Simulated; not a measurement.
# SiO2: deformation potentials from strained cells

What does a small strain do to the gap and valleys of SiO2? The cell was relaxed beforehand at this level; its volume lies 1.6 % over that of the starting entry.

Method: DFT PBEsol, scalar-relativistic, plane waves, PAW; PAW set soft_1.

Report form: the programs' logs are mostly left out.

### Step 1. The structure

Symmetry: P3_221, No. 154, trigonal system. The conventional cell has a = 4.952 Å, b = 4.952 Å, c = 5.446 Å, α = 90.00°, β = 90.00°, γ = 120.00°. Nearest to Si lie 4 O at 1.62 Å. Nearest to O lie 2 Si at 1.62 Å. Farther neighbours and most contacts between anions are not listed.

### Step 2. Tighter thresholds

The runs that follow take small differences, which need a base closer to rest than an ordinary relaxation gives.

Contents of input.yaml:

```yaml
crystal:
  lattice:
    - [4.9515711036, 0.0, 0.0]
    - [-2.4757855518, 4.2881863644, 0.0]
    - [0.0, 0.0, 5.4455816894]
  atoms:
    - { symbol: Si, position: [0.0, 0.4708000027, 0.3333333333] }
    - { symbol: Si, position: [0.5291999973, 0.5291999973, 0.0] }
    - { symbol: Si, position: [0.4708000027, 0.0, 0.6666666667] }
    - { symbol: O, position: [0.1464097972, 0.7337537104, 0.5472743358] }
    - { symbol: O, position: [0.5873439132, 0.8535902028, 0.8806076692] }
    - { symbol: O, position: [0.2662462896, 0.4126560868, 0.2139410025] }
    - { symbol: O, position: [0.4126560868, 0.2662462896, 0.7860589975] }
    - { symbol: O, position: [0.8535902028, 0.5873439132, 0.1193923308] }
    - { symbol: O, position: [0.7337537104, 0.1464097972, 0.4527256642] }
kpoints:
  mp_grid: { grid: [6, 6, 4] }
hamiltonian:
  xc: pbesol
  pseudopotentials: { kind: paw, paw: { folder: soft_1 }, xc_functional: pbe }
scf:
  occupations: { method: fixed }
output:
  forces: true
  stress: true
  eigenvalues: true
basis:
  ecutwfc: 600.0
relax:
  adjacent_minimum: "off"
  f_tol: 0.001
  max_steps: 60
  cell: { stress_tol: 0.01 }
```

The run is started by

```bash
dft run input.yaml --threads 4 --pin off --max-ram 16384MiB --backend cpu --events-out ev --progress --plain --runs-dir out
```

It took 28 s on 4 threads of Arm Neoverse V1, shared host; peak memory 0.51 GiB; 1.8 min of CPU time.

Little changed from the start: no atom moved by 0.005 Å and no cell edge by 0.1 %.

A gap read on the k-mesh alone can miss the band edges.

Numbers from this step:

| Property | Result |
| --- | --- |
| free energy | -5239.9057 eV |
| pressure | -8.61e-5 GPa |
| energy per atom | -582.2117 eV |
| volume per atom | 12.83 Å³/atom |
| VBM k | 0.3333, 0.3333, 0 |
| CBM k | 0, 0, 0 |
| gap on the ground-state mesh | 5.721 eV |
| direct gap on the ground-state mesh | 6.034 eV |

### Step 3. Effective masses

The curvature is taken from levels at small steps around each extremum, in 13 directions and at two step lengths.

Contents of input.yaml:

```yaml
crystal:
  lattice:
    - [4.9499586527, 0.0, 0.0]
    - [-2.4749793264, 4.286789941, 0.0]
    - [0.0, 0.0, 5.4422629974]
  atoms:
    - { symbol: Si, position: [0.0, 0.4704571703, 0.3333333333] }
    - { symbol: Si, position: [0.5295428297, 0.5295428297, 0.0] }
    - { symbol: Si, position: [0.4704571703, 0.0, 0.6666666667] }
    - { symbol: O, position: [0.1457972606, 0.7332317651, 0.5476823893] }
    - { symbol: O, position: [0.5874345046, 0.8542027394, 0.8810157226] }
    - { symbol: O, position: [0.2667682349, 0.4125654954, 0.214349056] }
    - { symbol: O, position: [0.4125654954, 0.2667682349, 0.785650944] }
    - { symbol: O, position: [0.8542027394, 0.5874345046, 0.1189842774] }
    - { symbol: O, position: [0.7332317651, 0.1457972606, 0.4523176107] }
kpoints:
  mp_grid: { grid: [6, 6, 4] }
hamiltonian:
  xc: pbesol
  pseudopotentials: { kind: paw, paw: { folder: soft_1 }, xc_functional: pbe }
scf:
  occupations: { method: gaussian, width: 0.01 }
  n_extra_bands: 15
output:
  eigenvalues: true
  eigenstates:
    kpoints:
      - [0.0, 0.0, 0.0]
      - [0.006302483, -0.003151242, 0.0]
      - [0.0, 0.00545811, 0.0]
      - [0.0, 0.0, 0.006929304]
      - [0.004456529, 0.001631203, 0.0]
      - [0.004456529, -0.006087731, 0.0]
      - [0.004456529, -0.002228264, 0.004899758]
      - [0.004456529, -0.002228264, -0.004899758]
      [... 151 more points cut here ...]
basis:
  ecutwfc: 600.0
checkpoint:
  read: start.run
  write: ck
  compress: false
  write_wavefunctions: false
  write_every: 100000
```

The job ended after 35 s (4 threads; peak memory 0.83 GiB).

Numbers from this step:

```yaml
free_energy: -5239.9058 eV
energy_per_atom: -582.2118 eV
gap: 5.722 eV
gap_on_the_ground_state_mesh: 5.722 eV
least_direct_gap_at_the_extrema: 6.034 eV
```

Principal masses from central differences at 0.008 and 0.03 1/Å; none where several bands meet, where no mass tensor could be fitted or where the gap at the point is too small for a parabola. Band extrema:

| band | point | k1 | k2 | k3 | valleys in the zone | degeneracy | E - E_VBM (eV) | direct gap there (eV) | m1 (m_e) | m2 (m_e) | m3 (m_e) | DOS mass of one valley (m_e) | conductivity mass (m_e) | non-parabolicity (1/eV) |
| --- | --- | --- | --- | --- | --- | --- | --- | --- | --- | --- | --- | --- | --- | --- |
| conduction | Γ | 0 | 0 | 0 | 1 | 1 | 5.722 | 6.034 | 0.488 | 0.501 | 0.501 | 0.496 | 0.496 | - |
| valence | K | 0.3333 | 0.3333 | 0 | 2 | 1 | 0 | 8.616 | 1.49 | 8.33 | 8.33 | 4.69 | 3.29 | - |
| valence | (0,0.26,0.23) | 0 | 0.2576 | 0.23 | 6 | 1 | -0.0304 | 7.038 | 1.66 | 3.39 | 9.81 | 3.81 | 3 | - |

The refined gap is 5.722 eV, within a few meV of the value on the ground-state mesh.

### Step 4. Strained cell: uniform, +0.5 %

Uniform scaling of the cell gives the volume potentials and the stiffness against it.

The cell differs from the one that the last finished run ended in (a 4.950 → 4.975 Å, b 4.950 → 4.975 Å, c 5.442 → 5.469 Å).

Contents of input.yaml:

```yaml
crystal:
  lattice:
    - [4.974708446, 0.0, 0.0]
    - [-2.487354223, 4.3082238907, 0.0]
    - [0.0, 0.0, 5.4694743124]
  atoms:
    - { symbol: Si, position: [0.0, 0.4704571703, 0.3333333333] }
    - { symbol: Si, position: [0.5295428297, 0.5295428297, 0.0] }
    - { symbol: Si, position: [0.4704571703, 0.0, 0.6666666667] }
    - { symbol: O, position: [0.1457972606, 0.7332317651, 0.5476823893] }
    - { symbol: O, position: [0.5874345046, 0.8542027394, 0.8810157226] }
    - { symbol: O, position: [0.2667682349, 0.4125654954, 0.214349056] }
    - { symbol: O, position: [0.4125654954, 0.2667682349, 0.785650944] }
    - { symbol: O, position: [0.8542027394, 0.5874345046, 0.1189842774] }
    - { symbol: O, position: [0.7332317651, 0.1457972606, 0.4523176107] }
kpoints:
  mp_grid: { grid: [6, 6, 4] }
hamiltonian:
  xc: pbesol
  pseudopotentials: { kind: paw, paw: { folder: soft_1 }, xc_functional: pbe }
scf:
  occupations: { method: gaussian, width: 0.01 }
  n_extra_bands: 9
output:
  forces: true
  stress: true
  eigenvalues: true
  eigenstates: { kpoints: [[0.0, 0.0, 0.0], [0.333333333, 0.333333333, 0.0]] }
  write_potential: true
  volumetric_format: npy
basis:
  ecutwfc: 600.0
relax:
  adjacent_minimum: "off"
  f_tol: 0.002
  max_steps: 30
```

Elapsed: 29 s, on 4 threads; peak memory 0.51 GiB; 1.9 min of CPU time.

Relaxation path:

| step | energy less that of the first step (eV) | largest force component (eV/Å) |
| --- | --- | --- |
| 1 | 0.0000 | 0.1376 |
| 2 | -0.0040 | 0.1032 |
| 3 | -0.0068 | 0.2994 |
| 4 | -0.0077 | 0.1887 |
| 5 | -0.0125 | 0.0087 |
| 6 | -0.0125 | 0.0087 |
| 7 | -0.0126 | 0.0006 |

The run keeps the 6 symmetry operations that it works with, so distortions that break them were not tested.

The atoms that moved most (Å):

| atom | dx | dy | dz | length |
| --- | --- | --- | --- | --- |
| O8 | -0.026 | -0.005 | 0.022 | 0.034 |
| O5 | 0.009 | -0.025 | -0.022 | 0.034 |
| O9 | 0.009 | 0.025 | 0.022 | 0.034 |
| O4 | 0.017 | 0.021 | -0.022 | 0.034 |
| O7 | 0.017 | -0.021 | 0.022 | 0.034 |
| O6 | -0.026 | 0.005 | -0.022 | 0.034 |
| Si1 | -0.007 | 0.012 | 0.000 | 0.014 |
| Si3 | 0.014 | 0.000 | 0.000 | 0.014 |

The relaxed structure:

```
Si O
1.0
     4.97471    0.00000    0.00000
    -2.48735    4.30822    0.00000
     0.00000    0.00000    5.46947
Si O
3 6
Direct
  0.00000 0.47319 0.33333
  0.52681 0.52681 0.00000
  0.47319 0.00000 0.66667
  0.15162 0.73800 0.54372
  0.58638 0.84838 0.87705
  0.26200 0.41362 0.21039
  0.41362 0.26200 0.78961
  0.84838 0.58638 0.12295
  0.73800 0.15162 0.45628
```

From the run's Fermi level; bands 1 to 24 are filled. Levels at the listed points:

| k1 | k2 | k3 | band 22 (eV) | band 23 (eV) | band 24 (eV) | band 25 (eV) | band 26 (eV) | band 27 (eV) |
| --- | --- | --- | --- | --- | --- | --- | --- | --- |
| 0 | 0 | 0 | -3.442 | -3.169 | -3.169 | 2.843 | 6.191 | 6.191 |
| 0.3333 | 0.3333 | 0 | -3.272 | -3.272 | -2.843 | 5.727 | 5.727 | 6.255 |

The pressure is -0.46 GPa.

From the first step to the last the energy fell by 0.013 eV, and the largest move was 0.034 Å (O8 and 5 other atoms alike).

### Step 5. Strained cell: uniform, -0.5 %

The opposite sign, so that central differences cancel the even orders.

The cell differs from the one that the last finished run ended in (a 4.975 → 4.925 Å, b 4.975 → 4.925 Å, c 5.469 → 5.415 Å).

Changes to input.yaml since step 4:

```diff
@@ -2,5 +2,5 @@
   lattice:
-    - [4.974708446, 0.0, 0.0]
-    - [-2.487354223, 4.3082238907, 0.0]
-    - [0.0, 0.0, 5.4694743124]
+    - [4.9252088595, 0.0, 0.0]
+    - [-2.4626044297, 4.2653559912, 0.0]
+    - [0.0, 0.0, 5.4150516824]
   atoms:
```

The job ended after 27 s (4 threads; peak memory 0.51 GiB).

The steps of the relaxation:

| step | energy less that of the first step (eV) | largest force component (eV/Å) |
| --- | --- | --- |
| 1 | 0.0000 | 0.1450 |
| 2 | -0.0040 | 0.1108 |
| 3 | -0.0061 | 0.3407 |
| 4 | -0.0128 | 0.0145 |
| 5 | -0.0128 | 0.0145 |
| 6 | -0.0129 | 0.0049 |
| 7 | -0.0129 | 0.0003 |

Forces are held to the 6 operations that the run works with; a distortion that breaks them can't arise in this run.

The atoms that moved most (Å):

| atom | dx | dy | dz | length |
| --- | --- | --- | --- | --- |
| O7 | -0.016 | 0.019 | -0.020 | 0.031 |
| O4 | -0.016 | -0.019 | 0.020 | 0.031 |
| O6 | 0.024 | -0.005 | 0.020 | 0.031 |
| O9 | -0.008 | -0.023 | -0.020 | 0.031 |
| O5 | -0.008 | 0.023 | 0.020 | 0.031 |
| O8 | 0.024 | 0.005 | -0.020 | 0.031 |
| Si2 | 0.006 | 0.011 | 0.000 | 0.013 |
| Si3 | -0.013 | 0.000 | 0.000 | 0.013 |

Final coordinates:

```
Si O
1.0
     4.92521    0.00000    0.00000
    -2.46260    4.26536    0.00000
     0.00000    0.00000    5.41505
Si O
3 6
Direct
  0.00000 0.46789 0.33333
  0.53211 0.53211 0.00000
  0.46789 0.00000 0.66667
  0.14033 0.72887 0.55130
  0.58854 0.85967 0.88463
  0.27113 0.41146 0.21796
  0.41146 0.27113 0.78204
  0.85967 0.58854 0.11537
  0.72887 0.14033 0.44870
```

From the run's Fermi level; bands 1 to 24 are filled. Levels at the listed points:

| k1 | k2 | k3 | band 22 (eV) | band 23 (eV) | band 24 (eV) | band 25 (eV) | band 26 (eV) | band 27 (eV) |
| --- | --- | --- | --- | --- | --- | --- | --- | --- |
| 0 | 0 | 0 | -3.645 | -3.178 | -3.178 | 2.879 | 6.202 | 6.202 |
| 0.3333 | 0.3333 | 0 | -3.303 | -3.303 | -2.879 | 5.781 | 5.781 | 6.318 |

The pressure is 0.50 GPa.

### Step 6. Strained cell: along x, +0.5 %

A stretch along x gives the potentials and stresses for that axis.

The cell differs from the one that the last finished run ended in (a 4.925 → 4.975 Å, b 4.925 → 4.956 Å, c 5.415 → 5.442 Å).

Changes to input.yaml since step 5:

```diff
@@ -2,5 +2,5 @@
   lattice:
-    - [4.9252088595, 0.0, 0.0]
-    - [-2.4626044297, 4.2653559912, 0.0]
-    - [0.0, 0.0, 5.4150516824]
+    - [4.974708446, 0.0, 0.0]
+    - [-2.487354223, 4.286789941, 0.0]
+    - [0.0, 0.0, 5.4422629974]
   atoms:
```

Elapsed: 35 s, on 4 threads; peak memory 0.6 GiB; 2.3 min of CPU time.

Relaxation path:

| step | energy less that of the first step (eV) | largest force component (eV/Å) |
| --- | --- | --- |
| 1 | 0.0000 | 0.1335 |
| 2 | -0.0009 | 0.0805 |
| 3 | -0.0023 | 0.0062 |
| 4 | -0.0023 | 0.0008 |

The run keeps the 2 symmetry operations that it works with, so distortions that break them were not tested.

The atoms that moved most (Å):

| atom | dx | dy | dz | length |
| --- | --- | --- | --- | --- |
| O8 | -0.016 | 0.001 | 0.013 | 0.021 |
| O6 | -0.016 | -0.001 | -0.013 | 0.021 |
| O4 | 0.011 | 0.002 | -0.003 | 0.012 |
| O7 | 0.011 | -0.002 | 0.003 | 0.012 |
| Si3 | 0.007 | 0.000 | 0.000 | 0.007 |
| O9 | 0.004 | 0.002 | 0.003 | 0.005 |
| O5 | 0.004 | -0.002 | -0.003 | 0.005 |

The relaxed structure:

```cif
data_structure
_symmetry_space_group_name_H-M 'P 1'
_symmetry_Int_Tables_number 1
_cell_length_a 4.9747
_cell_length_b 4.9562
_cell_length_c 5.4423
_cell_angle_alpha 90.000
_cell_angle_beta 90.000
_cell_angle_gamma 120.124
_cell_volume 116.06
loop_
_atom_site_label
_atom_site_type_symbol
_atom_site_fract_x
_atom_site_fract_y
_atom_site_fract_z
_atom_site_occupancy
Si1 Si 0.99965 0.47089 0.33303 1
Si2 Si 0.52875 0.52911 0.00031 1
Si3 Si 0.47187 0.00000 0.66667 1
O4 O 0.14827 0.73376 0.54713 1
O5 O 0.58794 0.85365 0.88050 1
O6 O 0.26354 0.41235 0.21188 1
O7 O 0.41451 0.26624 0.78620 1
O8 O 0.85119 0.58765 0.12145 1
O9 O 0.73429 0.14635 0.45284 1
```

From the run's Fermi level; bands 1 to 24 are filled. Levels at the listed points:

| k1 | k2 | k3 | band 22 (eV) | band 23 (eV) | band 24 (eV) | band 25 (eV) | band 26 (eV) | band 27 (eV) |
| --- | --- | --- | --- | --- | --- | --- | --- | --- |
| 0 | 0 | 0 | -3.518 | -3.184 | -3.163 | 2.854 | 6.184 | 6.206 |
| 0.3333 | 0.3333 | 0 | -3.286 | -3.276 | -2.854 | 5.743 | 5.747 | 6.275 |

The relaxation ends 0.3 meV an atom lower, with a largest force component of 7.6e-4 eV/Å.

### Step 7. Strained cell: along x, -0.5 %

The same strain reversed: the difference of the two runs gives the linear term.

The cell differs from the one that the last finished run ended in (a 4.975 → 4.925 Å, b 4.956 → 4.944 Å, γ 120.1 → 119.9°).

Changes to input.yaml since step 6:

```diff
@@ -2,4 +2,4 @@
   lattice:
-    - [4.974708446, 0.0, 0.0]
-    - [-2.487354223, 4.286789941, 0.0]
+    - [4.9252088595, 0.0, 0.0]
+    - [-2.4626044297, 4.286789941, 0.0]
     - [0.0, 0.0, 5.4422629974]
```

Wall time 32 s (4 threads); peak memory 0.6 GiB; 2.1 min of CPU time.

The steps of the relaxation:

| step | energy less that of the first step (eV) | largest force component (eV/Å) |
| --- | --- | --- |
| 1 | 0.0000 | 0.1387 |
| 2 | -0.0009 | 0.0836 |
| 3 | -0.0023 | 0.0053 |
| 4 | -0.0023 | 0.0005 |

The run keeps the 2 symmetry operations that it works with, so distortions that break them were not tested.

The atoms that moved most (Å):

| atom | dx | dy | dz | length |
| --- | --- | --- | --- | --- |
| O8 | 0.015 | -0.001 | -0.013 | 0.020 |
| O6 | 0.015 | 0.001 | 0.013 | 0.020 |
| O7 | -0.011 | 0.002 | -0.002 | 0.011 |
| O4 | -0.011 | -0.002 | 0.002 | 0.011 |
| Si3 | -0.007 | 0.000 | 0.000 | 0.007 |

The relaxed structure:

```cif
data_structure
_symmetry_space_group_name_H-M 'P 1'
_symmetry_Int_Tables_number 1
_cell_length_a 4.9252
_cell_length_b 4.9438
_cell_length_c 5.4423
_cell_angle_alpha 90.000
_cell_angle_beta 90.000
_cell_angle_gamma 119.876
_cell_volume 114.90
loop_
_atom_site_label
_atom_site_type_symbol
_atom_site_fract_x
_atom_site_fract_y
_atom_site_fract_z
_atom_site_occupancy
Si1 Si 0.00036 0.47006 0.33363 1
Si2 Si 0.53030 0.52994 0.99971 1
Si3 Si 0.46906 0.00000 0.66667 1
O4 O 0.14335 0.73280 0.54813 1
O5 O 0.58694 0.85469 0.88148 1
O6 O 0.27002 0.41285 0.21678 1
O7 O 0.41054 0.26720 0.78520 1
O8 O 0.85717 0.58715 0.11655 1
O9 O 0.73226 0.14531 0.45185 1
```

[end of part 1 of 2]

[Launcher and loader lines and one remark on files are left out of these logs.]

[Logs are printed without paths, hosts, clocks, repeated set-up lines and the standing remarks that a program may print on its own settings, such as how far it seeks lower states.]

[Hosts, paths, dates, database ids (printed as entryN), source tags and the programs' standing remarks are cut or masked in the printed files.]
